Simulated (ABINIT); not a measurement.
# Excitons of MgF2 (Sellaite) on ever denser meshes, part 2 of 4

Aim: follow the lowest exciton of MgF2 (Sellaite) as the mesh is refined.

ABINIT 10.8.3; PBE and many-body steps on it, plane waves. Known limits of the many-body steps: not at the basis limit; coarse k mesh; bindings not settled in the k mesh.

So far. Step 5 (Dielectric constant by perturbation theory): The field response gives a mean ε∞ of 2.01, which the model screening below takes as its input. Step 6 (Excitons): The lowest state lies at 9.463 eV, 1.674 eV under the direct gap.

### 7. Model screening

Level of this step: Bethe-Salpeter equation on PBE with a scissors shift, plane waves, norm-conserving pseudopotentials (ABINIT).

Contents of run.abi:

```
acell 3*1.0 Angstrom
rprim 
  4.625000000000 0.000000000000 0.000000000000
  0.000000000000 4.625000000000 0.000000000000
  0.000000000000 0.000000000000 3.052000000000
ntypat 2
znucl 12 9
natom 6
typat 1 1 2 2 2 2
xred 
  0.000000000000 0.000000000000 0.000000000000
  0.500000000000 0.500000000000 0.500000000000
  0.303000000000 0.303000000000 0.000000000000
  0.197000000000 0.803000000000 0.500000000000
  0.697000000000 0.697000000000 0.000000000000
  0.803000000000 0.197000000000 0.500000000000
pp_dirpath "pseudos"
pseudos "Mg.upf, F.upf"
ecut 38
ngkpt 4 4 4
nshiftk 1
shiftk 0 0 0
kptopt 1
chksymbreak 0
istwfk *1
occopt 1
irdwfk 1
optdriver 99
bs_calctype 1
mbpt_sciss 3.985 eV
bs_loband 23
nband 25
bs_exchange_term 1
bs_coulomb_term 21
bs_coupling 0
bs_algorithm 1
bs_freq_mesh 0 14 0.1 eV
zcut 0.1 eV
ecuteps 3
ecutwfn 19
inclvkb 2
mdf_epsinf 2.01
irdden 1
indata_prefix "in"
outdata_prefix "out"
tmpdata_prefix "tmp"
```

Command:

```bash
> OMP_NUM_THREADS=1 mpirun -n 4 abinit run.abi > log
```

Numbers of over 12 decimals in the logs are rounded to 6 here.

The program printed:

```text
.Version 10.8.3 of ABINIT. v10.8.2 released Aug 2026.

 Symmetries : space group P4_2/m n m (#136); Bravais tP (primitive tetrag.)
[... echo of the input left out ...]
== DATASET  1 ==================================================================
-   mpi_nproc: 4, omp_nthreads: 1 (-1 if OMP is not activated)

--- !DatasetInfo
iteration_state: {dtset: 1, }
dimensions: {natom: 6, nkpt: 18, mband: 25, nsppol: 1, nspinor: 1, nspden: 1, mpw: 1756, }
cutoff_energies: {ecut:  19.0, pawecutdg:  -1.0, }
electrons: {nelect:   4.80000000E+01, charge:   0.00000000E+00, occopt:   1.00000000E+00, tsmear:   1.00000000E-02, }

 Exciton: Calculation of dielectric properties by solving the Bethe-Salpeter equation
 in frequency domain and reciprocal space on a transitions basis set.
 Based on a program developed by L. Reining, V. Olevano, F. Sottile,
 S. Albrecht, and G. Onida. Incorporated in ABINIT by M. Giantomassi.

.Using double precision arithmetic ; gwpc =  8

[... cell and pseudopotentials left out ...]
--------------------------------------------------------------------------------

 ==== K-mesh for the wavefunctions ====
 Number of points in the irreducible wedge :    18
[... list of points left out ...]
 Together with 16 symmetry operations and time-reversal symmetry
 yields    64 points in the full Brillouin Zone.

 ==== Q-mesh for the screening function ====
 Number of points in the irreducible wedge :    18
[... list of points left out ...]
 Together with 16 symmetry operations and time-reversal symmetry
 yields    64 points in the full Brillouin Zone.

 vcoul_init : cutoff-mode = AUXILIARY_FUNCTION
 q-points for optical limit:   1
     1)      0.000010    0.000020    0.000030
 setmesh: FFT mesh size selected  =    30x   30x   20
[...]
average of density, n =  0.108634
 r_s =    1.3001
 omega_plasma =   31.7935 [eV]

. Writing resonant excitonic Hamiltonian on file out_BSR; file size=   0.00 [Gb].
 Direct diagonalization of the resonant excitonic Hamiltonian, Matrix size= 128
. Using LAPACK sequential version.
 Excitonic eigenvalues in eV up to n=   32
   9.66947  10.19906  10.62843  10.86002  10.86522  10.97413  11.01938  11.07821
  11.07954  11.14389  11.54451  11.65137  11.71601  11.72017  11.72737  11.78874
  11.85966  11.88826  11.89729  11.93762  12.04355  12.06355  12.38540  12.41543
  12.43235  12.43845  12.45764  12.45952  12.56783  12.61918  12.62662  12.62858

 First excitonic eigenvalue=    9.67 [eV]
 Last  excitonic eigenvalue=   16.75 [eV]

 GW  direct gap      11.14  0.00 [eV]
 EXC direct gap       9.67  0.00 [eV]
 EXC binding energy   1.47  0.00 [eV]

 Excitonic eigenvalues up to the GW energy gap [eV]
  1 (  9.67  0.00)
  2 ( 10.20  0.00)
  3 ( 10.63  0.00)
[...]
8 ( 11.08  0.00)
  9 ( 11.08  0.00)

 Macroscopic dielectric function:
 omega [eV] <KS_RPA_nlf>  <GW_RPA_nlf>  <BSE>
   0.0000   1.0734   0.0000   1.0522   0.0000   1.0606   0.0000
   0.1000   1.0735   0.0000   1.0522   0.0000   1.0606   0.0000
   0.2000   1.0735   0.0000   1.0522   0.0000   1.0606   0.0000
[...]
0.8000   1.0740   0.0001   1.0523   0.0000   1.0609   0.0001
   0.9000   1.0741   0.0001   1.0524   0.0001   1.0609   0.0001

 Writing KS-RPA macroscopic dielectric function without local fields to file: out_RPA_NLF_MDF
 Writing GW-RPA macroscopic dielectric function without local fields to file: out_GW_NLF_MDF
 Writing EXC Macroscopic dielectric function to file: out_EXC_MDF

== END DATASET(S) ==============================================================
================================================================================

 -outvars: echo values of variables after computation  --------
           etotal      0.0000000000E+00
            nband          25
             nkpt          18
          spgroup         136
 [... the other variables as echoed above ...]

 Calculation completed.
```

Elapsed: 5.3 s, on 4 MPI ranks of Arm Neoverse V1, shared host; peak memory 0.49 GiB; 20 s of CPU time.

This step gave:

| Property | Result |
| --- | --- |
| direct gap of the transition levels | 11.14 eV |
| transitions in the window | 128 |
| first strong exciton (over a fiftieth of the strongest listed) | 10.20 eV |
| lowest state | 9.669 eV |
| binding of the lowest state below the direct gap | 1.468 eV |
| Coulomb term of one mesh cell | 1.261 eV |

The binding is 1.2 times the screened Coulomb term of one mesh cell (1.26 eV), so it is not shown settled.

The lowest state lies at 9.669 eV, 1.468 eV under the direct gap.

The ε₂ has structure finer than the step of the table below, so its rows give means over 0.5 eV, whole bins alone (the curve runs from 0 to 13.9 eV). Peaks (eV: height): BSE 10.20: 0.555, 11.00: 0.756, 11.90: 0.492, 12.60: 0.480, 13.30: 0.235; no electron-hole interaction 11.50: 0.146, 12.20: 0.458, 13.00: 0.405; Kohn-Sham, no shift 7.50: 0.157, 8.30: 0.456, 9.00: 0.389, 9.90: 0.708, 10.40: 0.624, 11.60: 0.305, 12.90: 0.218.

Mean over the three Cartesian directions of q; broadening 0.1 eV; transition window only. Limits: finite bands, cutoff and mesh; coarse k mesh; exciton not shown settled in the k mesh. Table of ε₂ by photon energy; means over each step:

```
photon energy (eV)      BSE  no electron-hole interaction  Kohn-Sham, no shift
               0.5   4.7e-5                        1.3e-5               7.7e-5
               1.0   8.0e-5                        6.7e-5               1.6e-4
               1.5   1.3e-4                        6.8e-5               2.4e-4
               2.0   1.9e-4                        1.2e-4               3.4e-4
               2.5   2.3e-4                        1.3e-4               4.6e-4
               3.0   3.0e-4                        1.9e-4               5.9e-4
               3.5   3.7e-4                        2.1e-4               7.8e-4
               4.0   4.4e-4                        2.7e-4               1.0e-3
               4.5   5.4e-4                        3.1e-4              0.00127
               5.0   6.7e-4                        3.6e-4              0.00167
               5.5   8.5e-4                        4.3e-4              0.00227
               6.0  0.00104                        5.2e-4              0.00332
               6.5  0.00130                        6.3e-4              0.00558
               7.0  0.00165                        7.5e-4               0.0155
               7.5  0.00219                        9.0e-4               0.0849
               8.0  0.00302                       0.00111                0.154
               8.5  0.00452                       0.00139                0.184
               9.0  0.00784                       0.00178                0.244
               9.5   0.0196                       0.00239                0.188
              10.0    0.200                       0.00345                0.397
              10.5    0.170                       0.00575                0.364
              11.0    0.450                        0.0165                0.103
              11.5    0.144                        0.0849                0.172
              12.0    0.300                         0.165               0.0393
              12.5    0.292                         0.175               0.0511
              13.0    0.132                         0.248                0.157
              13.5    0.121                         0.194               0.0551
```

### 8. Empty states on the mesh, 4×4×6 mesh, 36 bands

This step: DFT, PBE, plane waves, norm-conserving pseudopotentials.

run.abi: that of step 7 with these lines changed.

```diff
@@ -19,3 +19,3 @@
 ecut 38
-ngkpt 4 4 4
+ngkpt 4 4 6
 nshiftk 1
@@ -24,21 +24,10 @@
 chksymbreak 0
+iscf -2
+irdden 1
 istwfk *1
-occopt 1
-irdwfk 1
-optdriver 99
-bs_calctype 1
-mbpt_sciss 3.985 eV
-bs_loband 23
-nband 25
-bs_exchange_term 1
-bs_coulomb_term 21
-bs_coupling 0
-bs_algorithm 1
-bs_freq_mesh 0 14 0.1 eV
-zcut 0.1 eV
-ecuteps 3
-ecutwfn 19
-inclvkb 2
-mdf_epsinf 2.01
-irdden 1
+nband 36
+nbdbuf 4
+tolwfr 1e-09
+nstep 60
+prtvol 0
 indata_prefix "in"
```

The program printed:

```text
.Version 10.8.3 of ABINIT. v10.8.2 released Aug 2026.

 Symmetries : space group P4_2/m n m (#136); Bravais tP (primitive tetrag.)
[... echo of the input left out ...]
== DATASET  1 ==================================================================
-   mpi_nproc: 4, omp_nthreads: 1 (-1 if OMP is not activated)

--- !DatasetInfo
iteration_state: {dtset: 1, }
dimensions: {natom: 6, nkpt: 24, mband: 36, nsppol: 1, nspinor: 1, nspden: 1, mpw: 4972, }
cutoff_energies: {ecut:  38.0, pawecutdg:  -1.0, }
[...]
-0.06725   -0.06618   -0.04252   -0.04252   -0.02461   -0.00954   -0.00954    0.00249
   0.26531    0.45470    0.45470    0.51035    0.53508    0.58463    0.59402    0.68437
   0.68437    0.72592    0.80783    0.81067
 prteigrs : prtvol=0 or 1, do not print more k-points.

== END DATASET(S) ==============================================================
================================================================================

 -outvars: echo values of variables after computation  --------
            nband          36
             nkpt          24
          spgroup         136
 [... the other variables as echoed above ...]

 Calculation completed.
```

Wall time 22 s (4 MPI ranks); peak memory 0.32 GiB; 86 s of CPU time.

This step gave:

```
gap                                                           : 7.152 eV
k of the valence top                                          : 0, 0, 0
k of the conduction bottom                                    : 0, 0, 0
least direct gap                                              : 7.152 eV
k points computed                                             : 24
lowest point of the top converged band, above the valence top : 15.09 eV
```

On this mesh the gap is 7.152 eV.

### 9. k mesh (4×4×6)

This step: Bethe-Salpeter equation on PBE with a scissors shift, plane waves, norm-conserving pseudopotentials.

run.abi: that of step 8 with these lines changed.

```diff
@@ -24,10 +24,21 @@
 chksymbreak 0
-iscf -2
+istwfk *1
+occopt 1
+irdwfk 1
+optdriver 99
+bs_calctype 1
+mbpt_sciss 3.985 eV
+bs_loband 23
+nband 25
+bs_exchange_term 1
+bs_coulomb_term 21
+bs_coupling 0
+bs_algorithm 1
+bs_freq_mesh 0 14 0.1 eV
+zcut 0.1 eV
+ecuteps 3
+ecutwfn 19
+inclvkb 2
+mdf_epsinf 2.01
 irdden 1
-istwfk *1
-nband 36
-nbdbuf 4
-tolwfr 1e-09
-nstep 60
-prtvol 0
 indata_prefix "in"
```

The program printed:

```text
.Version 10.8.3 of ABINIT. v10.8.2 released Aug 2026.

 Symmetries : space group P4_2/m n m (#136); Bravais tP (primitive tetrag.)
[... echo of the input left out ...]
== DATASET  1 ==================================================================
-   mpi_nproc: 4, omp_nthreads: 1 (-1 if OMP is not activated)

--- !DatasetInfo
iteration_state: {dtset: 1, }
dimensions: {natom: 6, nkpt: 24, mband: 25, nsppol: 1, nspinor: 1, nspden: 1, mpw: 1759, }
cutoff_energies: {ecut:  19.0, pawecutdg:  -1.0, }
electrons: {nelect:   4.80000000E+01, charge:   0.00000000E+00, occopt:   1.00000000E+00, tsmear:   1.00000000E-02, }

 Exciton: Calculation of dielectric properties by solving the Bethe-Salpeter equation
 in frequency domain and reciprocal space on a transitions basis set.
 Based on a program developed by L. Reining, V. Olevano, F. Sottile,
 S. Albrecht, and G. Onida. Incorporated in ABINIT by M. Giantomassi.

.Using double precision arithmetic ; gwpc =  8

[... cell and pseudopotentials left out ...]
--------------------------------------------------------------------------------

 ==== K-mesh for the wavefunctions ====
 Number of points in the irreducible wedge :    24
[... list of points left out ...]
 Together with 16 symmetry operations and time-reversal symmetry
 yields    96 points in the full Brillouin Zone.

 ==== Q-mesh for the screening function ====
 Number of points in the irreducible wedge :    24
[... list of points left out ...]
 Together with 16 symmetry operations and time-reversal symmetry
 yields    96 points in the full Brillouin Zone.

 vcoul_init : cutoff-mode = AUXILIARY_FUNCTION
 q-points for optical limit:   1
     1)      0.000010    0.000020    0.000030
 setmesh: FFT mesh size selected  =    30x   30x   20
[...]
average of density, n =  0.108634
 r_s =    1.3001
 omega_plasma =   31.7935 [eV]

. Writing resonant excitonic Hamiltonian on file out_BSR; file size=   0.00 [Gb].
 Direct diagonalization of the resonant excitonic Hamiltonian, Matrix size= 192
. Using LAPACK sequential version.
 Excitonic eigenvalues in eV up to n=   32
   9.72934  10.29954  10.51487  10.85482  10.89294  10.89846  10.90751  11.01132
  11.03538  11.07433  11.11038  11.15547  11.24130  11.30164  11.49025  11.58960
  11.61993  11.62198  11.69591  11.69663  11.71923  11.76883  11.77958  11.78106
  11.78282  11.78314  11.80964  11.84052  11.85602  11.89619  11.90942  11.94528

 First excitonic eigenvalue=    9.73 [eV]
 Last  excitonic eigenvalue=   16.76 [eV]

 GW  direct gap      11.14  0.00 [eV]
 EXC direct gap       9.73  0.00 [eV]
 EXC binding energy   1.41  0.00 [eV]

 Excitonic eigenvalues up to the GW energy gap [eV]
  1 (  9.73  0.00)
  2 ( 10.30  0.00)
  3 ( 10.51  0.00)
[...]
10 ( 11.07  0.00)
 11 ( 11.11  0.00)

 Macroscopic dielectric function:
 omega [eV] <KS_RPA_nlf>  <GW_RPA_nlf>  <BSE>
   0.0000   1.0764   0.0000   1.0543   0.0000   1.0629   0.0000
   0.1000   1.0764   0.0000   1.0543   0.0000   1.0629   0.0000
   0.2000   1.0764   0.0000   1.0543   0.0000   1.0629   0.0000
[...]
0.8000   1.0769   0.0001   1.0545   0.0000   1.0631   0.0001
   0.9000   1.0771   0.0002   1.0546   0.0001   1.0632   0.0001

 Writing KS-RPA macroscopic dielectric function without local fields to file: out_RPA_NLF_MDF
 Writing GW-RPA macroscopic dielectric function without local fields to file: out_GW_NLF_MDF
 Writing EXC Macroscopic dielectric function to file: out_EXC_MDF

== END DATASET(S) ==============================================================
================================================================================

 -outvars: echo values of variables after computation  --------
           etotal      0.0000000000E+00
            nband          25
             nkpt          24
          spgroup         136
 [... the other variables as echoed above ...]

 Calculation completed.
```

The job ended after 6.4 s (4 MPI ranks; peak memory 0.59 GiB).

Numbers from this step:

```yaml
direct_gap_of_the_transition_levels: 11.14 eV
transitions_in_the_window: 192
first_strong_exciton_over_a_fiftieth_of_the_strongest_listed: 10.30 eV
lowest_state: 9.729 eV
binding_of_the_lowest_state_below_the_direct_gap: 1.408 eV
coulomb_term_of_one_mesh_cell: 1.102 eV
```

The binding is 1.3 times the screened Coulomb term of one mesh cell (1.10 eV), so it is not shown settled.

The lowest state lies at 9.729 eV, 1.408 eV under the direct gap.

The window of bands is narrower than in the first exciton run, so this row is not like for like with it.

### 10. Empty states on the mesh, 6×6×8 mesh, 36 bands

This step: DFT, PBE, plane waves, norm-conserving pseudopotentials.

run.abi: that of step 9 with these lines changed.

```diff
@@ -19,3 +19,3 @@
 ecut 38
-ngkpt 4 4 6
+ngkpt 6 6 8
 nshiftk 1
@@ -24,21 +24,10 @@
 chksymbreak 0
+iscf -2
+irdden 1
 istwfk *1
-occopt 1
-irdwfk 1
-optdriver 99
-bs_calctype 1
-mbpt_sciss 3.985 eV
-bs_loband 23
-nband 25
-bs_exchange_term 1
-bs_coulomb_term 21
-bs_coupling 0
-bs_algorithm 1
-bs_freq_mesh 0 14 0.1 eV
-zcut 0.1 eV
-ecuteps 3
-ecutwfn 19
-inclvkb 2
-mdf_epsinf 2.01
-irdden 1
+nband 36
+nbdbuf 4
+tolwfr 1e-09
+nstep 60
+prtvol 0
 indata_prefix "in"
```

The program printed:

```text
.Version 10.8.3 of ABINIT. v10.8.2 released Aug 2026.

 Symmetries : space group P4_2/m n m (#136); Bravais tP (primitive tetrag.)
[... echo of the input left out ...]
== DATASET  1 ==================================================================
-   mpi_nproc: 4, omp_nthreads: 1 (-1 if OMP is not activated)

--- !DatasetInfo
iteration_state: {dtset: 1, }
dimensions: {natom: 6, nkpt: 50, mband: 36, nsppol: 1, nspinor: 1, nspden: 1, mpw: 4968, }
cutoff_energies: {ecut:  38.0, pawecutdg:  -1.0, }
[...]
-0.06725   -0.06618   -0.04252   -0.04252   -0.02461   -0.00954   -0.00954    0.00249
   0.26531    0.45470    0.45470    0.51035    0.53508    0.58463    0.59402    0.68437
   0.68437    0.72592    0.80783    0.81067
 prteigrs : prtvol=0 or 1, do not print more k-points.

== END DATASET(S) ==============================================================
================================================================================

 -outvars: echo values of variables after computation  --------
            nband          36
             nkpt          50
          spgroup         136
 [... the other variables as echoed above ...]

 Calculation completed.
```

It took 40 s on 4 MPI ranks; peak memory 0.39 GiB.

Numbers from this step:

| Property | Result |
| --- | --- |
| gap | 7.152 eV |
| k of the valence top | 0, 0, 0 |
| k of the conduction bottom | 0, 0, 0 |
| least direct gap | 7.152 eV |
| k points computed | 50 |
| lowest point of the top converged band, above the valence top | 15.09 eV |

On this mesh the gap is 7.152 eV.

(Continued in part 3 of 4.)

[Paths, hosts, dates, memory and timing lines, banners, echoed tables and standing remarks are left out of the program output.]

[Logs are printed without paths, hosts, clocks, repeated set-up lines and the standing remarks that a program may print on its own settings, such as how far it seeks lower states.]

[Runs of the session that timed out or met a known fault of the program may be left out.]

[Hosts, paths, dates, database ids (printed as entryN), source tags and the programs' standing remarks are cut or masked in the printed files.]

[G0W0 gaps are taken among the corrected bands and points alone; a level outside them can change the order at an edge.]

[Where the unnamed code stands beside ABINIT at settings called matched, ABINIT's density can come from a denser mesh and the files from another edition; pairs whose starting gaps differed by over 0.03 eV were left out, so agreement reads better than it is.]
